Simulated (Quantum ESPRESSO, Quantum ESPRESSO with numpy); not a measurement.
# C (Diamond): strain of the first free axis against imposed strain, fitted and tested on a withheld row

System: C (Diamond), 2 C in the cell. From the study “C (Diamond) under uniaxial strain along [110]”.

Method: DFT PBEsol, scalar-relativistic, plane waves, GBRV ultrasoft pseudopotentials (Quantum ESPRESSO 7.5). Settings shared by all rows: cutoff 45 Ry, 8×8×8 k-mesh. Under compression the gap changes by -91 meV for each per cent of compression (line through 5 points, worst residual 2 meV). Under tension the gap changes by -196 meV for each per cent of tension (line through 5 points, worst residual 4 meV). The strain splits the valence top: the next level lies 47 meV below it at -1 % and 75 meV below it at +1 %. Without spin–orbit coupling, spacings that are not well above its splitting, and the hole masses, are not those of the real crystal. Semilocal functionals usually give gaps that are too small, and light masses that are too light along with them.

Strain along [110] imposed, the two axes across it free; first free axis [1-10], second [001].

Results; the value marked ? is withheld:

```csv
imposed strain,strain of the first free axis
-0.02,?
-0.015,0.00014
-0.01,0.00011
-0.005,0.00007
0,0.00002
0.005,-0.00002
0.01,-0.00007
0.015,-0.00013
0.02,-0.00018
```

Q: Choose a law, fit it, and give the withheld strain of the first free axis (imposed strain = -0.02).

**Law.** Within linear elasticity a free axis answers in proportion to the imposed strain x; a constant takes up the residual stress of the start and a quadratic term the anharmonic part. In symbols, η = c0 + c1 x + c2 x².

**Fit.** Least squares on 8 rows gives c0 = 2.4643e-5, c1 = -0.0089286 and c2 = -0.0714286.

```csv
imposed strain,computed,fit,computed − fit
-0.015,0.00014,0.000143,-0.000003
-0.01,0.00011,0.000107,0.000003
-0.005,0.00007,0.000068,0.000002
0,0.00002,0.000025,-0.000005
0.005,-0.00002,-0.000022,0.000002
0.01,-0.00007,-0.000072,0.000002
0.015,-0.00013,-0.000125,-0.000005
0.02,-0.00018,-0.000183,0.000003
```

The ratio is c1 = -0.00893.

**Prediction.** At imposed strain = -0.02 the law predicts 0.000175. The computed value is 0.00017, within one unit of its last digit of the prediction. The row lies beyond the fitted rows, so this is an extrapolation. The miss is of the size of the rounding of the printed values.

Measured cost of this study's runs, whether or not they are used above (Quantum ESPRESSO's pw.x, PBEsol, C, 2 atoms, cutoff 45 Ry), all on 3 MPI ranks of Intel Xeon at 2.80GHz (Skylake/Cascade Lake), shared host:

| run | k-mesh | dense mesh | runs | wall time |
| --- | --- | --- | --- | --- |
| SCF | 8×8×8 | – | 4 | 2.1 to 3.6 s each |
| cell relaxation | 8×8×8 | – | 1 | 4.5 s |
| relaxation of atoms | 8×8×8 | – | 20 | 3.7 to 8.8 s each |
| states at fixed density | 16×16×16 | 16×16×16 | 1 | 12 s |
| bands at fixed density | – | – | 36 | 2.4 to 9.4 s each |
| states at fixed density | 8×8×8 | 8×8×8 | 8 | 3 to 3.8 s each |

Each time is that of one step. Some steps read the files of earlier runs, which need not all be listed here.

[Launcher and loader lines and one remark on files are left out of these logs.]

[Logs are printed without paths, hosts, clocks, repeated set-up lines and the standing remarks that a program may print on its own settings, such as how far it seeks lower states.]

[Hosts, paths, dates, database ids (printed as entryN), source tags and the programs' standing remarks are cut or masked in the printed files.]
